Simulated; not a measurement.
**Charge state +1 of Mg_Ga in GaP (F-43m)**

Aim: the structure, spin and electronic states of Mg_Ga in GaP (F-43m) with charge +1. The model is a cell of 54 host atoms with 1 Ga taken out and 1 Mg put in.

Method: plane-wave PAW DFT, r2SCAN and HSE06; relaxation and single points of a defect supercell at fixed charge in a uniform background.

Report form: the programs' logs are mostly left out.

In doubt: the hybrid run may have settled on a false gap or state (step 4), so the values of those runs are not to be relied on.

## Step 1: Set-up

The cell holds 54 atoms: 26 Ga, 27 P and 1 Mg. Cell: a = 11.565 Å, b = 11.565 Å, c = 11.565 Å, α = 60.0°, β = 60.0°, γ = 60.0°. It derives from GaP (space group F-43m). Nearest the centre at fractional (0.667, 0.333, 0.667): Mg47 at 0.00 Å, P24 at 2.36 Å, P40 at 2.36 Å, P28 at 2.36 Å, P22 at 2.36 Å, Ga41 at 3.85 Å, Ga11 at 3.85 Å, Ga5 at 3.85 Å. The cell carries charge +1.

Structure file:

```xyz
54
Lattice="0.0000 8.1774 8.1774 8.1774 0.0000 8.1774 8.1774 8.1774 0.0000" Properties=species:S:1:pos:R:3 pbc="T T T"
Ga    0.0000    0.0000    0.0000
P     4.0887    4.0887    4.0887
Ga    2.7258    2.7258    0.0000
P     6.8145    6.8145    4.0887
Ga    5.4517    5.4517    0.0000
P     9.5404    9.5404    4.0887
Ga    2.7258    0.0000    2.7258
P     6.8145    4.0887    6.8145
Ga    5.4516    2.7258    2.7258
P     9.5403    6.8145    6.8145
Ga    8.1774    5.4517    2.7258
P    12.2662    9.5404    6.8145
Ga    5.4517    0.0000    5.4517
P     9.5404    4.0887    9.5404
Ga    8.1774    2.7258    5.4517
P    12.2662    6.8145    9.5404
Ga   10.9033    5.4517    5.4517
P    14.9920    9.5404    9.5404
Ga    0.0000    2.7258    2.7258
P     4.0887    6.8145    6.8145
Ga    2.7258    5.4516    2.7258
P     6.8145    9.5403    6.8145
Ga    5.4517    8.1774    2.7258
P     9.5404   12.2662    6.8145
Ga    2.7258    2.7258    5.4516
P     6.8145    6.8145    9.5403
Ga    5.4516    5.4516    5.4516
P     9.5403    9.5403    9.5403
Ga    8.1774    8.1774    5.4516
P    12.2662   12.2662    9.5403
Ga    5.4517    2.7258    8.1774
P     9.5404    6.8145   12.2662
Ga    8.1774    5.4516    8.1774
P    12.2662    9.5403   12.2662
Ga   10.9033    8.1774    8.1774
P    14.9920   12.2662   12.2662
Ga    0.0000    5.4517    5.4517
P     4.0887    9.5404    9.5404
Ga    2.7258    8.1774    5.4517
P     6.8145   12.2662    9.5404
Ga    5.4517   10.9033    5.4517
P     9.5404   14.9920    9.5404
Ga    2.7258    5.4517    8.1774
P     6.8145    9.5404   12.2662
Ga    5.4516    8.1774    8.1774
P     9.5403   12.2662   12.2662
Mg    8.1774   10.9033    8.1774
P    12.2662   14.9920   12.2662
Ga    5.4517    5.4517   10.9033
P     9.5404    9.5404   14.9920
Ga    8.1774    8.1774   10.9033
P    12.2662   12.2662   14.9920
Ga   10.9033   10.9033   10.9033
P    14.9920   14.9920   14.9920
```

The host's dielectric constants go in as inputs: 10.68 for the electrons alone, 12.72 with the ions, computed on the host (DFPT, PBEsol).

The cell's shortest repeat is 11.6 Å.

## Step 2: Relaxation, r2SCAN

Random displacements of about 0.05 Å break the site symmetry at the start, so that the relaxation can reach a distorted minimum if there is one. Forces are taken on a 2×2×2 shifted mesh. The cell holds 1 electron fewer than the neutral one, with a uniform background that keeps it neutral on the whole.

Contents of qp1.relax/input.yaml:

```yaml
crystal:
  lattice:
    - [0.0, 2.7258125, 2.7258125]
    - [2.7258125, 0.0, 2.7258125]
    - [2.7258125, 2.7258125, 0.0]
  atoms:
    - { symbol: Ga, position: [0.0, 0.0, 0.0] }
    - { symbol: P, position: [0.75, 0.75, 0.75] }
  supercell: [3, 3, 3]
  defects: [{ substitution: { at: 46, symbol: Mg } }]
total_charge: 1
basis:
  ecutwfc: 500
  xc_grid: 2
hamiltonian:
  xc: r2scan
  pseudopotentials: { kind: paw, paw: { folder: soft_1 } }
kpoints:
  mp_grid: { grid: [2, 2, 2], shift: [0.5, 0.5, 0.5] }
scf:
  occupations: { method: fixed }
  max_iter: 80
output:
  forces: true
  charged_corrections:
    epsilon: 10.68
    static_epsilon: 12.72
    defect_position: [0.666667, 0.333333, 0.666667]
relax:
  f_tol: 0.02
  max_steps: 60
  random_displacement: { amplitude: 0.05, seed: 3991 }
checkpoint:
  write: "../qp1.relax.run"
  compress: false
  write_wavefunctions: true
  write_every: 100000
```

Command:

```console
$ dft run input.yaml --threads 32 --pin off --max-ram 84787MiB --backend cuda --events-out ev --progress --plain --runs-dir out --max-vram 78GiB
```

The job ended after 19 s (1 × NVIDIA GB200 with 32 threads of Arm Neoverse V2, shared host; peak memory 3.1 GiB; 73 s of CPU time).

Step by step:

```
step  energy less that of the first step (eV)  largest force component (eV/Å)
   1                                   0.0000                          1.5272
   2                                  -0.8855                          0.3971
   3                                  -0.9830                          0.1728
   4                                  -0.9923                          0.0423
   5                                  -0.9929                          0.0068
   6                                  -0.9930                          0.0018
   7                                  -0.9930                          0.0006
   8                                  -0.9930                          0.0006
   9                                  -0.9930                          0.0014
  10                                  -0.9930                          0.0014
  11                                  -0.9922                          0.0324
  12                                  -0.9930                          0.0009
  13                                  -0.9930                          0.0015
  14                                  -0.9930                          0.0019
```

Relaxation step 11 was tried and not accepted.

The atoms that moved most (Å, from the sites as typed, ahead of the random displacement, the mean shift of all atoms taken out):

```
atom      dx      dy      dz  length
 P24   0.078   0.079  -0.068   0.130
 P40  -0.058   0.074   0.070   0.117
 P28   0.072  -0.056   0.069   0.114
 P22  -0.031  -0.030  -0.035   0.056
Ga41  -0.003  -0.027   0.001   0.027
Ga29  -0.027  -0.004   0.001   0.027
Ga45  -0.001  -0.002  -0.025   0.026
Ga53   0.006  -0.014   0.009   0.018
```

The largest force component ends at 0.0019 eV/Å, within the tolerance of 0.02 eV/Å. The energy fell by 0.99 eV, counted from the randomly displaced start.

Neighbours of Mg47 at the end:

```csv
atom,distance (Å)
P22,2.433
P28,2.469
P40,2.472
P24,2.485
Ga43,3.852
Ga11,3.852
Ga53,3.852
Ga25,3.857
Ga37,3.857
Ga9,3.859
Ga51,3.859
Ga5,3.859
Ga35,3.860
Ga41,3.870
Ga29,3.870
Ga45,3.871
```

## Step 3: Single point on the relaxed structure

This run also reports how far each state near the gap is spread.

Contents of qp1.semi/input.yaml:

```yaml
crystal:
  checkpoint: "../qp1.relax.run"
  host: checkpoint
total_charge: 1
basis:
  ecutwfc: 500
  xc_grid: 2
hamiltonian:
  xc: r2scan
  pseudopotentials: { kind: paw, paw: { folder: soft_1 } }
kpoints:
  mp_grid: { grid: [2, 2, 2], shift: [0.5, 0.5, 0.5] }
scf:
  occupations: { method: fixed }
  max_iter: 80
output:
  forces: true
  charged_corrections:
    epsilon: 10.68
    static_epsilon: 12.72
    defect_position: [0.666667, 0.333333, 0.666667]
  eigenvalues: true
  eigenstates: { localisation: true }
checkpoint:
  read: "../qp1.relax.run"
  write: "../qp1.semi.run"
  compress: false
  write_wavefunctions: false
  write_every: 100000
```

It took 2.8 s on 1 × NVIDIA GB200 with 32 threads; peak memory 2 GiB.

States next to the filling edge at the first k-point, on the run's own zero (eigenstates.tsv). The participation number counts the atoms that a state is spread over, of 54; bands count from 0.

| spin | band | energy (eV) | occupation | participation | largest share on | share |
| --- | --- | --- | --- | --- | --- | --- |
| both | 235 | 5.974 | 2.00 | 34.4 | P42 | 0.06 |
| both | 236 | 5.982 | 2.00 | 33.7 | P46 | 0.07 |
| both | 237 | 6.098 | 2.00 | 13.3 | P22 | 0.22 |
| both | 238 | 6.233 | 2.00 | 26.3 | P28 | 0.11 |
| both | 239 | 6.241 | 2.00 | 27.1 | P24 | 0.12 |
| both | 240 | 6.749 | 2.00 | 34.4 | P28 | 0.07 |
| both | 241 | 6.761 | 0.00 | 34.9 | P24 | 0.08 |
| both | 242 | 8.938 | 0.00 | 48.3 | Ga21 | 0.03 |
| both | 243 | 9.003 | 0.00 | 52.4 | Ga15 | 0.02 |
| both | 244 | 9.006 | 0.00 | 52.4 | Ga1 | 0.02 |
| both | 245 | 9.055 | 0.00 | 50.4 | Ga43 | 0.03 |

## Step 4: Single point, HSE06

Exact exchange opens the gap and lessens the self-interaction that spreads bound carriers; this run is a single point, since a relaxation would cost many times more. This run also reports how far each state near the gap is spread.

qp1.hybm/input.yaml, as its differences from qp1.semi/input.yaml of step 3:

```diff
@@ -5,6 +5,6 @@
 basis:
-  ecutwfc: 500
+  ecutwfc: 420
   xc_grid: 2
 hamiltonian:
-  xc: r2scan
+  xc: hse06
   pseudopotentials: { kind: paw, paw: { folder: soft_1 } }
@@ -24,4 +24,3 @@
 checkpoint:
-  read: "../qp1.relax.run"
-  write: "../qp1.semi.run"
+  write: "../qp1.hybm.run"
   compress: false
```

The job ended after 26 s (1 × NVIDIA GB200 with 32 threads; peak memory 4.1 GiB; 2 min of CPU time).

Under HSE06 at a 2×2×2 shifted mesh the largest force component on this structure is 0.05 eV/Å.

From the caveats of place-levels on the HSE06 run of this state at a 2×2×2 shifted mesh, each cut to its opening words:

- charge +1: how wide its charge is, is not read beside other atoms or cores, and a band state would take no correction
- charge +1: a band-filling correction moves a carrier to the host's band edge, which changes its energy by -0.177 eV
- charge +1: filled levels lie above empty ones at the fixed electron count
- charge +1: flagged: frontier gap under zero transfer term shift

## Step 5: What came out

```
charge                                                                 : +1
total moment                                                           : none, the run has no spin polarisation
energy gained in the first finished relaxation of this state as set up : 0.99 eV, from the randomly displaced start
largest displacement from the ideal sites (r2SCAN)                     : 0.13 Å
neighbours of Mg47 (r2SCAN)                                            : P 2.43, P 2.47, P 2.47, P 2.48, Ga 3.85, Ga 3.85, Ga 3.85, Ga 3.86, Ga 3.86, Ga 3.86, Ga 3.86, Ga 3.86, Ga 3.86, Ga 3.87 Å
move of Mg47 off its site                                              : 0.02 Å
states at the filling edge (r2SCAN, 2×2×2 shifted mesh)                : highest filled above lowest empty
states at the filling edge (HSE06, 2×2×2 shifted mesh)                 : highest filled above lowest empty
```

At charge +1 the cell relaxes by 0.99 eV from its start (a figure that depends in part on that start) in its first finished relaxation; after the last one (r2SCAN) atoms stand up to 0.13 Å from the ideal sites. place-levels (HSE06) holds charge +1 at 0 μB (lowest) and 2 μB (0.04 eV over the lowest), and puts (+1/0) at -0.04 eV (with band filling) above the valence top, with a gap of 2.29 eV. The energy fell by 0.993 eV from the randomly displaced start; against the sites as typed, P24 ends farthest off, by 0.13 Å, once the mean shift is taken out. Under r2SCAN at a 2×2×2 shifted mesh, the highest filled level lies above the lowest empty one, over k-points or spin channels, which fixed occupations don't describe. Under r2SCAN at a 2×2×2 shifted mesh, the place-levels run that reads this state adds a band-filling term of -0.25 eV, which it does where it finds carriers beyond a band edge of the host. Under HSE06 at a 2×2×2 shifted mesh, the highest filled level lies above the lowest empty one, over k-points or spin channels, which fixed occupations don't describe. Under HSE06 at a 2×2×2 shifted mesh, the place-levels run that reads this state adds a band-filling term of -0.18 eV, which it does where it finds carriers beyond a band edge of the host. Keep in mind (r2SCAN results): r2SCAN makes the gap too small and tends to spread out bound carriers.

[Logs are printed without paths, hosts, clocks, repeated set-up lines and the standing remarks that a program may print on its own settings, such as how far it seeks lower states.]

[Hosts, paths, dates, database ids (printed as entryN), source tags and the programs' standing remarks are cut or masked in the printed files.]

[A defect's name tells the site on which it was built; relaxed atoms can leave that site.]

[For some hosts the program warned that the k-mesh of the response run may be too coarse for force constants and the static dielectric constant; such warnings are not shown here.]
